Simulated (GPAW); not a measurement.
**How the form of the self-energy moves the gap of Mg2Si (Fm-3m)**

Aim: compare treatments of exchange, screening and correlation for the gap of Mg2Si (Fm-3m).

Program: GPAW 26.7.0. Level of theory: PBE and many-body steps on it, plane waves. Results are calculated unless marked as measured.

### Step 1. Set-up

The structure is cubic, space group Fm-3m (No. 225). The conventional cell has a = 6.350 Å, b = 6.350 Å, c = 6.350 Å, α = 90.00°, β = 90.00°, γ = 90.00°. Mg has 4 Si at 2.75 Å nearest. Si has 8 Mg at 2.75 Å nearest. Farther neighbours are not listed.

Coordinates:

```cif
data_structure
_symmetry_space_group_name_H-M 'Fm-3m'
_symmetry_Int_Tables_number 225
_cell_length_a 6.3500
_cell_length_b 6.3500
_cell_length_c 6.3500
_cell_angle_alpha 90.000
_cell_angle_beta 90.000
_cell_angle_gamma 90.000
_cell_volume 256.05
loop_
_atom_site_label
_atom_site_type_symbol
_atom_site_symmetry_multiplicity
_atom_site_Wyckoff_symbol
_atom_site_fract_x
_atom_site_fract_y
_atom_site_fract_z
_atom_site_occupancy
Mg1 Mg 8 c 0.25000 0.75000 0.75000 1
Si1 Si 4 a 0.00000 0.00000 0.00000 1
```

The cell and positions come from the Crystallography Open Database and are kept as given unless a step says otherwise.

### Step 2. Empty states on the mesh, 4×4×4 mesh, 277 bands

This step: GPAW 26.7.0; DFT, PBE, plane waves, PAW.

The sums over transitions need many empty states on a uniform mesh; this step solves for them.

run.py

```python
import json
import numpy as np
from gpaw.mpi import world
from gpaw import GPAW

calc = GPAW('gs.gpw').fixed_density(kpts={'size': (4, 4, 4), 'gamma': True},
    parallel={'domain': 1, 'band': 1},
    txt='nscf.txt')
calc.diagonalize_full_hamiltonian(nbands=277)
calc.write('full.gpw', mode='all')
res = {}
kpts = calc.get_ibz_k_points()
res['kpts'] = kpts
res['eigenvalues'] = [calc.get_eigenvalues(kpt=k) for k in range(len(kpts))]
res['n_electrons'] = calc.get_number_of_electrons()

if world.rank == 0:
    with open('result.json', 'w') as f:
        json.dump(res, f, default=lambda x: x.tolist())
```

Launch:

```
$ mpirun -n 8 gpaw python run.py
```

Numbers of over 12 decimals in the logs are rounded to 6 here.

The program printed:

```text
Diagonalizing LCAO Hamiltonian
Converting LCAO to pw mode
convergence criteria:
- Maximum integral of absolute [eigenst]ate change: 4e-08 eV^2 / valence electron
maximum number of iterations: 100

SCF iterations
|iter     |     time |      energy | eigst |  dens |
|iter:   1|  |             | +0.91 |       |
|iter:   2|  |             | -1.02 |       |
|iter:   3|  |             | -2.07 |       |
|iter:   4|  |             | -3.40 |       |
|iter:   5|  |             | -4.28 |       |
|iter:   6|  |             | -5.48 |       |
|iter:   7|  |             | -6.32 |       |
|iter:   8|  |             | -7.47c|       |
SCF steps: 8
  __  _  _
 | _ |_)|_||  |
 |__||  | ||/\| - 26.7.0

Input parameters:
  mode=PW(ecut=450.000000),
  convergence={'density': 1e-06, 'bands': -3},
  gpts=array([24, 24, 24]),
  kpts=MonkhorstPack(size=(4, 4, 4), gamma=True),
  maxiter=100,
  nbands=19,
  occupations=Occupations(name='fermi-dirac', width=0.001, fixmagmom=False),
  parallel={'domain': 1, 'band': 1},
  xc=XC(name='PBE')
Matrix size: 1411x1411
# Writing to full.gpw (mode='all')
  [... matrices ...]

timing:  # [seconds]
  Total: 2.953  # ━━━━━━━━━━━━━━━━━━━━━━━━━━━━━━━━━━━━━━━━━━━━━━━━━━━━━━━━━━━
```

Elapsed: 8.8 s, on 8 MPI ranks of Intel Xeon Platinum 8259CL at 2.50GHz (Skylake/Cascade Lake), shared host; peak memory 2.3 GiB.

Numbers from this step:

- gap: 0.2040 eV
- k of the valence top: 0, 0, 0
- k of the conduction bottom: 0.5, 0.5, 0
- least direct gap: 1.883 eV
- k points computed: 8
- lowest point of the top converged band, above the valence top: 138.2261 eV

On this mesh the gap is 0.204 eV.

### Step 3. G0W0, Godby-Needs plasmon pole

Now the one-shot GW correction: screening in the RPA, then the self-energy of the levels asked for.

This step: G0W0 with a vertex from the rALDA kernel on PBE, plane waves, PAW.

run.py

```python
import json
import numpy as np
from gpaw.mpi import world
from gpaw.response.g0w0 import G0W0

gw = G0W0('full.gpw',
    filename='gw',
    kpts=[0, 5],
    bands=(10, 14),
    ecut=150,
    nbands=267,
    integrate_gamma='WS',
    ppa=True,
    xc='rALDA',
    fxc_mode=None,
    fxc_modes=['GWP', 'GWS', 'GWG'],
    do_GW_too=True)
gw.calculate()
res = {mode: {k: v for k, v in r.items() if k != 'sigma_eskwn'}
       for mode, r in gw.all_results.items()}

if world.rank == 0:
    with open('result.json', 'w') as f:
        json.dump(res, f, default=lambda x: x.tolist())
```

Launch:

```
$ mpirun -n 8 gpaw python run.py
```

The program printed:

```text
Using integrator: PointIntegrator
FrequencyGridDescriptor(from 0.000+0.000j to 0.000+27.211j eV, 2 points)
Nonperiodic BCs:  [False False False]
Using integrator: PointIntegrator
FrequencyGridDescriptor(from 0.000+0.000j to 0.000+27.211j eV, 2 points)
Nonperiodic BCs:  [False False False]
  ___  _ _ _
 |   || | | |
 | | || | | |
 |__ ||_____|
 |___|

BZ k-points: Symmetries present (total): 48

  [... matrices ...]
64 k-points: 4 x 4 x 4 Monkhorst-Pack grid + [1/8,1/8,1/8]
8 k-points in the irreducible part of the Brillouin zone
       k-points in crystal coordinates                weights
   0:     0.00000000    0.00000000    0.00000000          1/64
   1:     0.25000000    0.25000000    0.00000000          6/64
   2:     0.25000000    0.25000000    0.25000000          8/64
   3:     0.50000000    0.25000000   -0.25000000          6/64
   4:     0.50000000    0.25000000    0.25000000         12/64
   5:     0.50000000    0.50000000    0.00000000          3/64
   6:     0.50000000    0.50000000    0.25000000         24/64
   7:     0.50000000    0.50000000    0.50000000          4/64

Distributing spins, k-points and bands (1 x 2 x 4) over 8 processes
Number of blocks: 1

Quasi particle states:
k-points (IBZ indices): [0, 5]
Band range: (10, 14)
  [... matrices ...]
Computational parameters:
Plane wave cut-off: 150 eV
Number of bands: 267
Coulomb cutoff: None
Broadening: 0.1 eV

fxc modes: GW, GWG, GWP, GWS
Kernel: rALDA
Using Godby-Needs plasmon-pole approximation:
  Fitting energy: i*E0, E0 = 1.000 Hartree
Summing all q:

Calculating screened Coulomb potential
No Coulomb truncation
FrequencyGridDescriptor(from 0.000+0.000j to 0.000+27.211j eV, 2 points)
Removing empty qpoint cache files...

Calculating chi0 body with:
    Ground state adapter containing:
    Number of spins: 1
    Number of kpoints: 64
    Number of irreducible kpoints: 8
    Number of completely occupied states: 12
    Number of partially occupied states: 12
    Occupied states memory: 2.53125 M / cpu

    Linear response parametrization:
    q_c: [0.0, 0.0, 0.0]
    Number of frequency points: 2
    Planewave cutoff: 150.0
    Number of bands: 267
    Number of planewaves: 283
    Broadening (eta): 1e-06
    comm.size: 8
    kncomm.size: 8
    blockcomm.size: 1

    Memory estimate of potentially large arrays:
        chi0_wGG: 2.444122 M / cpu
Integrating chi0 body.

Symmetries of q_c:
    Direct symmetries (Uq -> q): 48
    Indirect symmetries (TUq -> q): 0
In total 48 allowed symmetries.

  [... matrices ...]
8 groups of equivalent kpoints. 87.5% reduction.

Integral kind: response function
Integrating chi0 head and wings.

Symmetries of q_c:
    Direct symmetries (Uq -> q): 48
    Indirect symmetries (TUq -> q): 0
In total 48 allowed symmetries.

  [... matrices ...]
8 groups of equivalent kpoints. 87.5% reduction.

Integral kind: response function wings
Calculating rALDA kernel at 150.0 eV cutoff
q point 0 complete
q point 1 complete
q point 2 complete
q point 3 complete
q point 4 complete
q point 5 complete
q point 6 complete
q point 7 complete

Calculating chi0 body with:
    Ground state adapter containing:
    Number of spins: 1
    Number of kpoints: 64
[... the further q-points ...]

Results:
f:      Occupation numbers
eps:     KS-eigenvalues [eV]
vxc:     KS vxc [eV]
exx:     Exact exchange [eV]
sigma:   Self-energies [eV]
dsigma:  Self-energy derivatives
Z:       Renormalization factors
qp:      QP-energies [eV]

k-point 0 (0): (0.000, 0.000, 0.000)                GWP
band       f     eps     vxc     exx   sigma  dsigma       Z      qp
                                                                  GWP
  10   1.000   4.109 -11.334 -12.532   0.301  -0.347   0.742   3.443
  11   1.000   4.109 -11.334 -12.532   0.301  -0.347   0.742   3.443
  12   0.000   5.991 -11.117  -7.024  -4.379  -0.329   0.752   5.777
  13   0.000   6.677  -9.855  -5.880  -4.186  -0.321   0.757   6.518
                                                                  GWS
  10   1.000   4.109 -11.334 -12.532   1.129  -0.286   0.778   4.055
  11   1.000   4.109 -11.334 -12.532   1.129  -0.286   0.778   4.055
[...]
GWG
[...]
GW
[...]
k-point 1 (5): (0.500, 0.500, 0.000)                GWP
band       f     eps     vxc     exx   sigma  dsigma       Z      qp
                                                                  GWP
[...]
GWS
[...]
GWG
[...]
GW
[...]
11   1.000   2.166 -10.687 -12.832   1.299  -0.342   0.745   1.537
  12   0.000   4.313  -8.128  -4.841  -3.511  -0.284   0.779   4.139
  13   0.000   4.524  -9.799  -6.324  -3.506  -0.295   0.772   4.500
```

Run time: 9.3 min. Hardware: 8 MPI ranks; peak memory 9.7 GiB.

Numbers from this step:

```yaml
gap_with_the_vertex_in_the_polarisability: 0.5634 eV
gap_with_the_vertex_in_the_self_energy: 0.6443 eV
gap_with_the_vertex_in_both: 0.6046 eV
g0w0_gap_on_the_points_computed: 0.6013 eV
least_direct_g0w0_gap_on_the_computed_points: 2.408 eV
z_at_the_valence_top: 0.7567
z_at_the_conduction_bottom: 0.7789
starting_gap_on_the_mesh: 0.2040 eV
k_of_the_valence_top: 0, 0, 0
k_of_the_conduction_bottom: 0.5, 0.5, 0
```

The gap on the mesh goes from 0.20 eV to 0.60 eV, a correction of +0.40 eV.

### Step 4. G0W0 with rALDA vertex

run.py: that of step 3 with these lines changed.

```diff
@@ -9,4 +9,4 @@
     bands=(10, 14),
-    ecut=150,
-    nbands=267,
+    ecut=90,
+    nbands=124,
     integrate_gamma='WS',
@@ -14,5 +14,3 @@
     xc='rALDA',
-    fxc_mode=None,
-    fxc_modes=['GWP', 'GWS', 'GWG'],
-    do_GW_too=True)
+    fxc_mode='GWG')
 gw.calculate()
```

Launch:

```
$ mpirun -n 8 gpaw python run.py
```

The program printed:

```text
Using integrator: PointIntegrator
FrequencyGridDescriptor(from 0.000+0.000j to 0.000+27.211j eV, 2 points)
Nonperiodic BCs:  [False False False]
Using integrator: PointIntegrator
FrequencyGridDescriptor(from 0.000+0.000j to 0.000+27.211j eV, 2 points)
Nonperiodic BCs:  [False False False]
  ___  _ _ _
 |   || | | |
 | | || | | |
 |__ ||_____|
 |___|

BZ k-points: Symmetries present (total): 48

  [... matrices ...]
64 k-points: 4 x 4 x 4 Monkhorst-Pack grid + [1/8,1/8,1/8]
8 k-points in the irreducible part of the Brillouin zone
       k-points in crystal coordinates                weights
   0:     0.00000000    0.00000000    0.00000000          1/64
   1:     0.25000000    0.25000000    0.00000000          6/64
   2:     0.25000000    0.25000000    0.25000000          8/64
[...]
6:     0.50000000    0.50000000    0.25000000         24/64
   7:     0.50000000    0.50000000    0.50000000          4/64

Distributing spins, k-points and bands (1 x 2 x 4) over 8 processes
Number of blocks: 1

Quasi particle states:
k-points (IBZ indices): [0, 5]
Band range: (10, 14)
  [... matrices ...]
Computational parameters:
Plane wave cut-off: 90 eV
Number of bands: 124
Coulomb cutoff: None
Broadening: 0.1 eV

fxc modes: GWG
Kernel: rALDA
Using Godby-Needs plasmon-pole approximation:
  Fitting energy: i*E0, E0 = 1.000 Hartree
Summing all q:

Calculating screened Coulomb potential
No Coulomb truncation
FrequencyGridDescriptor(from 0.000+0.000j to 0.000+27.211j eV, 2 points)
Removing empty qpoint cache files...

Calculating chi0 body with:
    Ground state adapter containing:
    Number of spins: 1
    Number of kpoints: 64
    Number of irreducible kpoints: 8
    Number of completely occupied states: 12
    Number of partially occupied states: 12
[...]
q_c: [0.0, 0.0, 0.0]
    Number of frequency points: 2
    Planewave cutoff: 90.0
    Number of bands: 124
    Number of planewaves: 137
    Broadening (eta): 1e-06
    comm.size: 8
    kncomm.size: 8
    blockcomm.size: 1

    Memory estimate of potentially large arrays:
        chi0_wGG: 0.572784 M / cpu
Integrating chi0 body.

Symmetries of q_c:
    Direct symmetries (Uq -> q): 48
    Indirect symmetries (TUq -> q): 0
In total 48 allowed symmetries.

  [... matrices ...]
8 groups of equivalent kpoints. 87.5% reduction.

Integral kind: response function
Integrating chi0 head and wings.

Symmetries of q_c:
    Direct symmetries (Uq -> q): 48
    Indirect symmetries (TUq -> q): 0
In total 48 allowed symmetries.

  [... matrices ...]
8 groups of equivalent kpoints. 87.5% reduction.

Integral kind: response function wings
Calculating rALDA kernel at 90.0 eV cutoff
q point 0 complete
q point 1 complete
q point 2 complete
[...]
q point 6 complete
q point 7 complete

Calculating chi0 body with:
    Ground state adapter containing:
    Number of spins: 1
    Number of kpoints: 64
[... the further q-points ...]

Results:
f:      Occupation numbers
eps:     KS-eigenvalues [eV]
vxc:     KS vxc [eV]
exx:     Exact exchange [eV]
sigma:   Self-energies [eV]
dsigma:  Self-energy derivatives
Z:       Renormalization factors
qp:      QP-energies [eV]

k-point 0 (0): (0.000, 0.000, 0.000)                GWG
band       f     eps     vxc     exx   sigma  dsigma       Z      qp
                                                                  GWG
  10   1.000   4.109 -11.334 -12.532   1.098  -0.305   0.766   4.032
  11   1.000   4.109 -11.334 -12.532   1.098  -0.305   0.766   4.032
  12   0.000   5.991 -11.117  -7.024  -3.539  -0.285   0.778   6.423
[...]
k-point 1 (5): (0.500, 0.500, 0.000)                GWG
band       f     eps     vxc     exx   sigma  dsigma       Z      qp
                                                                  GWG
[...]
12   0.000   4.313  -8.128  -4.841  -2.895  -0.262   0.792   4.624
  13   0.000   4.524  -9.799  -6.324  -2.921  -0.277   0.783   4.958
```

Run time: 1.7 min. Hardware: 8 MPI ranks; peak memory 5.2 GiB.

Numbers from this step:

| Item | Value |
| --- | --- |
| quasiparticle gap on the points computed | 0.5918 eV |
| least direct quasiparticle gap on the computed points | 2.392 eV |
| Z at the valence top | 0.7665 |
| Z at the conduction bottom | 0.7924 |
| starting gap on the mesh | 0.2040 eV |
| k of the valence top | 0, 0, 0 |
| k of the conduction bottom | 0.5, 0.5, 0 |

Against G0W0 in GPAW (4×4×4 mesh, 267 bands, screening to 150 eV, Godby-Needs plasmon pole), the gap moves by −0.010 eV.

### Step 5. The runs together

Times are wall times on 8 MPI ranks of Intel Xeon Platinum 8259CL at 2.50GHz (Skylake/Cascade Lake), shared host, good to a factor of about two.

```
                           run   mesh  bands  screening cutoff (eV)  DFT gap (eV)  gap on the mesh (eV)  direct (eV)     time
G0W0, Godby-Needs plasmon pole  4×4×4    267                    150         0.204                 0.601        2.408  9.3 min
        G0W0 with rALDA vertex  4×4×4    124                     90         0.204                 0.592        2.392  1.7 min
```

### Step 6. Summary of results

| Property | Result |
| --- | --- |
| G0W0, Godby-Needs plasmon pole | 0.601 eV |
| G0W0 with rALDA vertex | 0.592 eV |
| known limits | not at the basis limit; coarse k mesh |

**Reading.** G0W0 with rALDA vertex: −0.010 eV against G0W0, Godby-Needs plasmon pole, at other bands or cutoff, so not like for like. With the rALDA kernel as a vertex the gap is 0.56 eV (in the polarisability), 0.64 eV (in the self-energy) and 0.60 eV (in both), against 0.60 eV without. Bands and cutoff are finite, so the gap is not at the basis limit. The miss can reach some tenths of an eV and take either sign; the mesh is an error of its own. These stock PAW sets were not made for GW. In the G0W0 runs levels were corrected at 2 k points alone, so a gap called «on the mesh» is the least over those, and an edge elsewhere would be missed. The 4×4×4 mesh is coarse for this cell, which bears on the long-range parts of exchange and screening.

[Paths, hosts, dates, memory and timing lines, banners, echoed tables and standing remarks are left out of the program output.]

[Logs are printed without paths, hosts, clocks, repeated set-up lines and the standing remarks that a program may print on its own settings, such as how far it seeks lower states.]

[Runs of the session that timed out or met a known fault of the program may be left out.]

[Hosts, paths, dates, database ids (printed as entryN), source tags and the programs' standing remarks are cut or masked in the printed files.]
